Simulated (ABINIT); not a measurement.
**A GW chain in ABINIT: MgO (Fm-3m)**

Wanted: ground state, empty states, screening and self-energy for MgO (Fm-3m).

Calculated with ABINIT 10.8.3; LDA and many-body steps on it, plane waves.

**What was measured.**

- Gap 7.83 eV: direct gap at Gamma, low temperature; bulk crystal (literature value) (quoted in “The Band-Gap Studies of Short-Period CdO/MgO Superlattices”, 2021, pmc:8035356).

## Step 1: The structure

The structure is cubic, space group Fm-3m (No. 225). Conventional cell: a = 4.194 Å, b = 4.194 Å, c = 4.194 Å, α = 90.00°, β = 90.00°, γ = 90.00°. Nearest to Mg lie 6 O at 2.10 Å. Nearest to O lie 6 Mg at 2.10 Å. Farther neighbours and most contacts between anions are not listed.

Structure file:

```cif
data_structure
_symmetry_space_group_name_H-M 'Fm-3m'
_symmetry_Int_Tables_number 225
_cell_length_a 4.1940
_cell_length_b 4.1940
_cell_length_c 4.1940
_cell_angle_alpha 90.000
_cell_angle_beta 90.000
_cell_angle_gamma 90.000
_cell_volume 73.77
loop_
_atom_site_label
_atom_site_type_symbol
_atom_site_symmetry_multiplicity
_atom_site_Wyckoff_symbol
_atom_site_fract_x
_atom_site_fract_y
_atom_site_fract_z
_atom_site_occupancy
Mg1 Mg 4 a 0.00000 0.00000 0.00000 1
O1 O 4 b 0.50000 0.00000 0.00000 1
```

The cell and positions are those that the Materials Project relaxed with its own functionals (PBE, PBE+U or r2SCAN), kept fixed.

## Step 2: Ground state

This step: ABINIT 10.8.3; DFT, LDA, plane waves, norm-conserving pseudopotentials.

The ground-state density comes first.

run.abi reads:

```
acell 3*1.0 Angstrom
rprim 
  -0.000000000000 2.097001392700 2.097001392700
  2.097001392700 -0.000000000000 2.097001392700
  2.097001392700 2.097001392700 -0.000000000000
ntypat 2
znucl 12 8
natom 2
typat 1 2
xred 
  0.000000000000 0.000000000000 0.000000000000
  0.500000000000 0.500000000000 0.500000000000
pp_dirpath "pseudos"
pseudos "Mg.upf, O.upf"
ecut 38
ngkpt 8 8 8
nshiftk 1
shiftk 0 0 0
kptopt 1
chksymbreak 0
nband 13
occopt 1
tolvrs 1e-10
nstep 60
prtwf 0
indata_prefix "in"
outdata_prefix "out"
tmpdata_prefix "tmp"
```

On the command line:

```sh
$ OMP_NUM_THREADS=1 mpirun -n 8 abinit run.abi > log
```

Numbers of over 12 decimals in the logs are rounded to 6 here.

Log:

```text
.Version 10.8.3 of ABINIT. v10.8.2 released Aug 2026.

 Symmetries : space group Fm -3 m (#225); Bravais cF (face-center cubic)
================================================================================
 Values of the parameters that define the memory need of the present run
     intxc =       0    ionmov =       0      iscf =       7    lmnmax =       5
     lnmax =       5     mgfft =      32  mpssoang =       3    mqgrid =    3001
     natom =       2  nloc_mem =       1    nspden =       1   nspinor =       1
    nsppol =       1      nsym =      48    n1xccc =    2501    ntypat =       2
    occopt =       1   xclevel =       1
-    mband =          13        mffmem =           1         mkmem =           4
       mpw =        1410          nfft =       32768          nkpt =          29
================================================================================
  Rough estimation (10% accuracy) of disk space for files :
================================================================================

--------------------------------------------------------------------------------
------------- Echo of variables that govern the present computation ------------
--------------------------------------------------------------------------------
 -outvars: echo values of preprocessed input variables --------
            acell      1.8897261259E+00  1.8897261259E+00  1.8897261259E+00 Bohr

      chksymbreak           0
             ecut      3.80000000E+01 Hartree
-          fftalg         312

              ixc       -1012
              kpt      0.00000000E+00  0.00000000E+00  0.00000000E+00
                       1.25000000E-01  0.00000000E+00  0.00000000E+00
                       2.50000000E-01  0.00000000E+00  0.00000000E+00
                       3.75000000E-01  0.00000000E+00  0.00000000E+00
                       5.00000000E-01  0.00000000E+00  0.00000000E+00
                       1.25000000E-01  1.25000000E-01  0.00000000E+00
                       2.50000000E-01  1.25000000E-01  0.00000000E+00
                       3.75000000E-01  1.25000000E-01  0.00000000E+00
                       5.00000000E-01  1.25000000E-01  0.00000000E+00
   [... 18 further rows ...]
                      -3.75000000E-01  5.00000000E-01  1.25000000E-01
                      -2.50000000E-01  5.00000000E-01  2.50000000E-01
         kptrlatt        8    0    0      0    8    0      0    0    8
          kptrlen      4.48334925E+01
P           mkmem           4
            natom           2
            nband          13
            ngfft          32      32      32
             nkpt          29
            nstep          60
             nsym          48
           ntypat           2
              occ      2.000000  2.000000  2.000000  2.000000  2.000000  2.000000
                       2.000000  2.000000  0.000000  0.000000  0.000000  0.000000
                       0.000000
            prtwf           0
            rprim     -0.0000000000E+00  2.0970013927E+00  2.0970013927E+00
[...]
spgroup         225

           tolvrs      1.00000000E-10

             xred      0.0000000000E+00  0.0000000000E+00  0.0000000000E+00
[...]
znucl       12.00000    8.00000

================================================================================

 chkinp: Checking input parameters for consistency.

================================================================================
== DATASET  1 ==================================================================
-   mpi_nproc: 8, omp_nthreads: 1 (-1 if OMP is not activated)

--- !DatasetInfo
iteration_state: {dtset: 1, }
dimensions: {natom: 2, nkpt: 29, mband: 13, nsppol: 1, nspinor: 1, nspden: 1, mpw: 1410, }
cutoff_energies: {ecut:  38.0, pawecutdg:  -1.0, }
electrons: {nelect:   1.60000000E+01, charge:   0.00000000E+00, occopt:   1.00000000E+00, tsmear:   1.00000000E-02, }

 Real(R)+Recip(G) space primitive vectors, cartesian coordinates (Bohr,Bohr^-1):
 R(1)=  0.0000000  3.9627583  3.9627583  G(1)= -0.1261747  0.1261747  0.1261747
 R(2)=  3.9627583  0.0000000  3.9627583  G(2)=  0.1261747 -0.1261747  0.1261747
 R(3)=  3.9627583  3.9627583  0.0000000  G(3)=  0.1261747  0.1261747 -0.1261747
 Unit cell volume ucvol=  1.2445798E+02 bohr^3
 Angles (23,13,12)=  6.00000000E+01  6.00000000E+01  6.00000000E+01 degrees

 getcut: wavevector=  0.0000  0.0000  0.0000  ngfft=  32  32  32
         ecut(hartree)=     38.000   => boxcut(ratio)=   2.05769

--- Pseudopotential description ------------------------------------------------
- Mg Generated using ONCVPSP code by D. R. Hamann
- 12.00000  10.00000  180309                  znucl, zion, pspdat
12 -1012 1 -1 1510                            pspcod,pspxc,lmax,lloc,mmax
     nproj     2     2     0
  pspatm : epsatm=    9.23542517
         --- l  ekb(1:nproj) -->
[...]
pspatm: atomic psp has been read  and splines computed

- O Generated using ONCVPSP code by D. R. Hamann
-  8.00000   6.00000  201201                  znucl, zion, pspdat
12 -1012 2 -1 926                             pspcod,pspxc,lmax,lloc,mmax
     nproj     2     2     1
  pspatm : epsatm=    6.27558587
         --- l  ekb(1:nproj) -->
[...]
1   -4.798959   -1.172522
             2   -1.033686
 pspatm: atomic psp has been read  and splines computed

   2.48176177E+02                                ecore*ucvol(ha*bohr**3)
--------------------------------------------------------------------------------

_setup2: Arith. and geom. avg. npw (full set) are    1393.920    1393.901

================================================================================

--- !BeginCycle
iteration_state: {dtset: 1, }
solver: {iscf: 7, nstep: 60, nline: 4, wfoptalg: 0, }
tolerances: {tolvrs: 1.00E-10, }

     iter   Etot(hartree)      deltaE(h)  residm     vres2
 ETOT  1  -75.802447827591    -7.580E+01 9.504E-02 3.722E+02
 ETOT  2  -75.806055813406    -3.608E-03 1.625E-03 3.601E+02
 ETOT  3  -75.915994222252    -1.099E-01 3.960E-03 4.159E+00
 ETOT  4  -75.917149836557    -1.156E-03 5.912E-04 1.305E-02
 ETOT  5  -75.917154662977    -4.826E-06 2.809E-04 5.834E-04
 ETOT  6  -75.917154803133    -1.402E-07 1.881E-04 2.555E-06
 ETOT  7  -75.917154803899    -7.658E-10 9.132E-05 8.662E-08
 ETOT  8  -75.917154803931    -3.243E-11 6.820E-05 1.646E-10
 ETOT  9  -75.917154803933    -1.606E-12 3.166E-05 6.657E-12

 At SCF step    9       vres2   =  6.66E-12 < tolvrs=  1.00E-10 =>converged.

 Cartesian components of stress tensor (hartree/bohr^3)
  sigma(1 1)=  1.81366987E-04  sigma(3 2)=  0.00000000E+00
  sigma(2 2)=  1.81366987E-04  sigma(3 1)=  0.00000000E+00
  sigma(3 3)=  1.81366987E-04  sigma(2 1)=  0.00000000E+00

--- !ResultsGS
iteration_state: {dtset: 1, }
comment   : Summary of ground state results
lattice_vectors:
- [ -0.0000000,   3.9627583,   3.9627583, ]
- [  3.9627583,  -0.0000000,   3.9627583, ]
- [  3.9627583,   3.9627583,  -0.0000000, ]
lattice_lengths: [   5.60419,    5.60419,    5.60419, ]
lattice_angles: [ 60.000,  60.000,  60.000, ] # degrees, (23, 13, 12)
lattice_volume:   1.2445798E+02
convergence: {deltae: -1.606E-12, res2:  6.657E-12, residm:  3.166E-05, diffor: null, }
etotal    :  -7.59171548E+01
entropy   :   0.00000000E+00
fermie    :   1.63852445E-01
cartesian_stress_tensor: # hartree/bohr^3
- [  1.81366987E-04,   0.00000000E+00,   0.00000000E+00, ]
- [  0.00000000E+00,   1.81366987E-04,   0.00000000E+00, ]
- [  0.00000000E+00,   0.00000000E+00,   1.81366987E-04, ]
pressure_GPa:  -5.3360E+00
xred      :
- [  0.0000E+00,   0.0000E+00,   0.0000E+00, Mg]
- [  5.0000E-01,   5.0000E-01,   5.0000E-01,  O]
cartesian_forces: # hartree/bohr
- [ -0.00000000E+00,  -0.00000000E+00,  -0.00000000E+00, ]
- [ -0.00000000E+00,  -0.00000000E+00,  -0.00000000E+00, ]
force_length_stats: {min:   0.00000000E+00, max:   0.00000000E+00, mean:   0.00000000E+00, }

 Integrated electronic density in atomic spheres:
 ------------------------------------------------
 Atom  Sphere_radius  Integrated_density
    1        2.00000          8.41926925
    2        2.00000          6.28454836
================================================================================

 ----iterations are completed or convergence reached----

 Mean square residual over all n,k,spin=   88.983E-09; max=  31.658E-06
 reduced coordinates (array xred) for    2 atoms
       0.000000000000      0.000000000000      0.000000000000
       0.500000000000      0.500000000000      0.500000000000
 rms dE/dt=  0.0000E+00; max dE/dt=  0.0000E+00; dE/dt below (all hartree)
    1       0.000000000000      0.000000000000      0.000000000000
    2       0.000000000000      0.000000000000      0.000000000000

 cartesian coordinates (angstrom) at end:
    1      0.000000     0.000000     0.000000
    2      2.097001     2.097001     2.097001

 cartesian forces (hartree/bohr) at end:
    1     -0.000000    -0.000000    -0.000000
    2     -0.000000    -0.000000    -0.000000
 frms,max,avg= 0.0000000E+00 0.0000000E+00   0.000E+00  0.000E+00  0.000E+00 h/b

 cartesian forces (eV/Angstrom) at end:
    1     -0.000000    -0.000000    -0.000000
    2     -0.000000    -0.000000    -0.000000
 frms,max,avg= 0.0000000E+00 0.0000000E+00   0.000E+00  0.000E+00  0.000E+00 e/A
 length scales=  1.889726125908  1.889726125908  1.889726125908 bohr
              =  1.000000000000  1.000000000000  1.000000000000 angstroms
 prteigrs : about to open file out_EIG
 Fermi (or HOMO) energy (hartree) =   0.16385   Average Vxc (hartree)=  -0.44207
 Eigenvalues (hartree) for nkpt=  29  k points:
 kpt#   1, nband= 13, wtk=  0.00195, kpt=  0.0000  0.0000  0.0000 (reduced coord)
  -2.46309   -1.26530   -1.26530   -1.26530   -0.46098    0.16385    0.16385    0.16385
   0.34087    0.74328    0.74328    0.74328    0.88704
 prteigrs : prtvol=0 or 1, do not print more k-points.

--- !EnergyTerms
iteration_state     : {dtset: 1, }
comment             : Components of total free energy in Hartree
kinetic             :  4.51583215729785E+01
hartree             :  2.05078994010265E+01
xc                  : -1.19455531474932E+01
Ewald energy        : -4.75873828125848E+01
psp_core            :  1.99405592925979E+00
local_psp           : -6.31170009959723E+01
non_local_psp       : -2.09274947511475E+01
total_energy        : -7.59171548039331E+01
total_energy_eV     : -2.06581102206575E+03
band_energy         : -1.28103465804355E+01

 Cartesian components of stress tensor (hartree/bohr^3)
  sigma(1 1)=  1.81366987E-04  sigma(3 2)=  0.00000000E+00
  sigma(2 2)=  1.81366987E-04  sigma(3 1)=  0.00000000E+00
  sigma(3 3)=  1.81366987E-04  sigma(2 1)=  0.00000000E+00

-Cartesian components of stress tensor (GPa)         [Pressure= -5.3360E+00 GPa]
- sigma(1 1)=  5.33600098E+00  sigma(3 2)=  0.00000000E+00
- sigma(2 2)=  5.33600098E+00  sigma(3 1)=  0.00000000E+00
- sigma(3 3)=  5.33600098E+00  sigma(2 1)=  0.00000000E+00

== END DATASET(S) ==============================================================
================================================================================

 -outvars: echo values of variables after computation  --------
           etotal     -7.5917154804E+01
            nband          13
             nkpt          29
          spgroup         225
 [... the other variables as echoed above ...]

 Calculation completed.
```

Elapsed: 2.9 s, on 8 MPI ranks of Arm Neoverse V2, shared host; peak memory 0.07 GiB.

This step gave:

| Item | Value |
| --- | --- |
| total energy | -2065.8110 eV |
| gap | 4.817 eV |
| k of the valence top | 0, 0, 0 |
| k of the conduction bottom | 0, 0, 0 |
| least direct gap | 4.817 eV |
| pressure | -5.336 GPa |

The gap is direct, at Γ.

The cutoff was set for levels, not for stress, so the pressure can be off by some GPa.

[end of part 1 of 3]

[Paths, hosts, dates, memory and timing lines, banners, echoed tables and standing remarks are left out of the program output.]

[Logs are printed without paths, hosts, clocks, repeated set-up lines and the standing remarks that a program may print on its own settings, such as how far it seeks lower states.]

[Runs of the session that timed out or met a known fault of the program may be left out.]

[Hosts, paths, dates, database ids (printed as entryN), source tags and the programs' standing remarks are cut or masked in the printed files.]

[G0W0 gaps are taken among the corrected bands and points alone; a level outside them can change the order at an edge.]

[Where the unnamed code stands beside ABINIT at settings called matched, ABINIT's density can come from a denser mesh and the files from another edition; pairs whose starting gaps differed by over 0.03 eV were left out, so agreement reads better than it is.]
